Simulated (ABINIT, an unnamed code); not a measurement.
# CaO (P6_3/mmc): G0W0 with ABINIT, start to end, part 2 of 2

How does a plane-wave GW calculation on CaO (P6_3/mmc) run from the first input to the gap?

ABINIT 10.8.3; LDA and many-body steps on it, plane waves. Known limits of the many-body steps: not at the basis limit; coarse k mesh.

So far. Step 3 (Empty states on the mesh, 3×3×2 mesh, 131 bands): On this mesh the gap is 3.023 eV. Step 4 (Screening, 3×3×2 mesh, 123 bands, screening to 176.9 eV): Local fields lower ε∞ by 10 %. On a Γ-centred mesh this coarse the value itself is usually too large, while a short band sum pulls it down.

## 5. Self-energy, 3×3×2 mesh, 123 bands, screening to 176.9 eV

The self-energy is evaluated for the states that the input lists, and the levels follow from it, in one-shot runs by the linearised quasiparticle equation.

This step: G0W0 on LDA, plane waves, norm-conserving pseudopotentials.

Input file run.abi:

```
acell 3*1.0 Angstrom
rprim 
  3.991975824494 -0.000000000024 0.000000000000
  -1.995987912227 3.457152475317 0.000000000000
  0.000000000000 0.000000000000 4.784840010000
ntypat 2
znucl 20 8
natom 4
typat 1 1 2 2
xred 
  0.333333333333 0.666666666667 0.750000000000
  0.666666666667 0.333333333333 0.250000000000
  0.333333333333 0.666666666667 0.250000000000
  0.666666666667 0.333333333333 0.750000000000
pp_dirpath "pseudos"
pseudos "Ca.upf, O.upf"
ecut 36
ngkpt 3 3 2
nshiftk 1
shiftk 0 0 0
kptopt 1
chksymbreak 0
istwfk *1
occopt 1
irdwfk 1
optdriver 4
nband 123
gwcalctyp 0
ecutsigx 36
symsigma 1
nkptgw 1
kptgw 
  0.0000000000 0.0000000000 0.0000000000
bdgw 
  15 19
ecuteps 6.5
irdscr 1
ppmodel 1
indata_prefix "in"
outdata_prefix "out"
tmpdata_prefix "tmp"
```

On the command line:

```
> OMP_NUM_THREADS=1 mpirun -n 4 abinit run.abi > log
```

Numbers of over 12 decimals in the logs are rounded to 6 here.

Output:

```text
.Version 10.8.3 of ABINIT. v10.8.2 released Aug 2026.

 Symmetries : space group P6_3/m m c (#194); Bravais hP (primitive hexag.)
[... echo of the input left out ...]
== DATASET  1 ==================================================================
-   mpi_nproc: 4, omp_nthreads: 1 (-1 if OMP is not activated)

--- !DatasetInfo
iteration_state: {dtset: 1, }
dimensions: {natom: 4, nkpt: 6, mband: 123, nsppol: 1, nspinor: 1, nspden: 1, mpw: 4632, }
cutoff_energies: {ecut:  36.0, pawecutdg:  -1.0, }
electrons: {nelect:   3.20000000E+01, charge:   0.00000000E+00, occopt:   1.00000000E+00, tsmear:   1.00000000E-02, }

 SIGMA: Calculation of the GW corrections

 Based on a program developped by R.W. Godby, V. Olevano, G. Onida, and L. Reining.
 Incorporated in ABINIT by V. Olevano, G.-M. Rignanese, and M. Torrent.
.Using double precision arithmetic ; gwpc =  8

[... cell and pseudopotentials left out ...]
--------------------------------------------------------------------------------

 ==== K-mesh for the wavefunctions ====
 Number of points in the irreducible wedge :     6
[... list of points left out ...]
 Together with 24 symmetry operations and time-reversal symmetry
 yields    18 points in the full Brillouin Zone.

 ==== Q-mesh for screening function ====
 Number of points in the irreducible wedge :     6
[... list of points left out ...]
 Together with 24 symmetry operations and time-reversal symmetry
 yields    18 points in the full Brillouin Zone.

 vcoul_init : cutoff-mode = AUXILIARY_FUNCTION
 q-points for optical limit:   1
     1)      0.000010    0.000020    0.000030
 setmesh: FFT mesh size selected  =    36x   36x   50
          total number of points  =        64800

 Number of electrons calculated from density =   32.0000; Expected =   32.0000
 average of density, n =  0.071809
 r_s =    1.4925
 omega_plasma =   25.8491 [eV]

 === KS Band Gaps ===
  >>>> For spin  1
   Minimum direct gap =   3.0226 [eV], located at k-point      :   0.0000  0.0000  0.0000
   Fundamental gap    =   3.0226 [eV], Top of valence bands at :   0.0000  0.0000  0.0000
                                       Bottom of conduction at :   0.0000  0.0000  0.0000
 SIGMA fundamental parameters:
 PLASMON POLE MODEL  1
 number of plane-waves for SigmaX                 4603
 number of plane-waves for SigmaC and W            365
 number of plane-waves for wavefunctions          4603
 number of bands                                   123
 number of independent spin polarizations            1
 number of spinorial components                      1
 number of k-points in IBZ                           6
 number of q-points in IBZ                           6
 number of symmetry operations                      24
 number of k-points in BZ                           18
 number of q-points in BZ                           18
 number of frequencies for dSigma/dE                 9
 frequency step for dSigma/dE [eV]                0.25
 number of omega for Sigma on real axis              0
 max omega for Sigma on real axis  [eV]           0.00
 zcut for avoiding poles [eV]                     0.10

 EPSILON^-1 parameters (SCR file):
 dimension of the eps^-1 matrix on file            365
 dimension of the eps^-1 matrix used               365
 number of plane-waves for wavefunctions          4603
 number of bands                                   123
 number of q-points in IBZ                           6
 number of frequencies                               2
 number of real frequencies                          1
 number of imag frequencies                          1

 matrix elements of self-energy operator (all in [eV])

 Perturbative Calculation

--- !SelfEnergy_ee
iteration_state: {dtset: 1, }
kpoint     : [   0.000,    0.000,    0.000, ]
spin       : 1
KS_gap     :    3.023
QP_gap     :    4.610
Delta_QP_KS:    1.587
data: !SigmaeeData |
     Band     E0 <VxcDFT>   SigX SigC(E0)      Z dSigC/dE  Sig(E)    E-E0       E
       15   2.107 -17.717 -23.268   4.285   0.775  -0.291 -18.698  -0.981   1.126
       16   3.209 -19.263 -24.613   4.447   0.775  -0.291 -19.962  -0.699   2.510
       17   6.231  -8.815  -4.465  -3.305   0.851  -0.175  -7.926   0.889   7.120
       18   9.232 -13.968  -6.857  -4.212   0.837  -0.195 -11.542   2.426  11.658
       19   9.232 -13.968  -6.857  -4.212   0.837  -0.195 -11.542   2.426  11.658

== END DATASET(S) ==============================================================
================================================================================

 -outvars: echo values of variables after computation  --------
           etotal      0.0000000000E+00
            nband         123
             nkpt           6
          spgroup         194
 [... the other variables as echoed above ...]

 Calculation completed.
```

This step gave:

| Item | Value |
| --- | --- |
| G0W0 gap on the points computed | 4.61 eV |
| starting gap on the mesh | 3.023 eV |
| k of the valence top | 0, 0, 0 |
| k of the conduction bottom | 0, 0, 0 |
| Z at the valence top | 0.775 |
| Z at the conduction bottom | 0.851 |
| least direct G0W0 gap on the computed points | 4.61 eV |

The gap on the mesh goes from 3.02 eV to 4.61 eV, a correction of +1.59 eV.

Limits: finite bands, cutoff and mesh; coarse k mesh. v1 is the top filled band, c1 the lowest empty one. Levels before and after the correction, in eV, zero at the valence-band top of each column:

```csv
,conduction bottom,valence top
Kohn-Sham,3.02,0.00
G0W0,4.61,0.00
```

```csv
,level,energy (eV)
Kohn-Sham,Γ v2,-1.102
Kohn-Sham,Γ v1,0.000
Kohn-Sham,Γ c1,3.023
Kohn-Sham,Γ c2-c3,6.024
G0W0,Γ v2,-1.384
G0W0,Γ v1,0.000
G0W0,Γ c1,4.610
G0W0,Γ c2-c3,9.148
```

## 7. Outcome

```
LDA gap              : 3.02 eV, direct
G0W0 gap on the mesh : 4.61 eV
GW settings          : 3×3×2 mesh, 123 bands, screening to 176.9 eV, Godby-Needs plasmon pole
known limits         : not at the basis limit; coarse k mesh
```

What this shows: G0W0 moves the gap on the mesh from 3.02 eV to 4.61 eV (+1.59 eV), with Z of 0.78 and 0.85 at the edges. Local fields lower the RPA ε∞ on this mesh from 3.86 to 3.45; a Γ-centred mesh this coarse tends to raise both, most where the direct gap is narrow, while a short band sum lowers them. Only 1 of the mesh's irreducible points was corrected, so a valley elsewhere could overtake. The dearest step here is «empty states on the mesh». Bands and cutoff are finite, so the gap is not at the basis limit. The miss can reach some tenths of an eV and take either sign; the mesh is an error of its own. In the G0W0 run levels were corrected at 1 k point alone, so a gap called «on the mesh» is the least over those, and an edge elsewhere would be missed. The 3×3×2 mesh is coarse for this cell, which bears on the long-range parts of exchange and screening.

[Paths, hosts, dates, memory and timing lines, banners, echoed tables and standing remarks are left out of the program output.]

[Logs are printed without paths, hosts, clocks, repeated set-up lines and the standing remarks that a program may print on its own settings, such as how far it seeks lower states.]

[Runs of the session that timed out or met a known fault of the program may be left out.]

[Hosts, paths, dates, database ids (printed as entryN), source tags and the programs' standing remarks are cut or masked in the printed files.]

[G0W0 gaps are taken among the corrected bands and points alone; a level outside them can change the order at an edge.]

[Where the unnamed code stands beside ABINIT at settings called matched, ABINIT's density can come from a denser mesh and the files from another edition; pairs whose starting gaps differed by over 0.03 eV were left out, so agreement reads better than it is.]
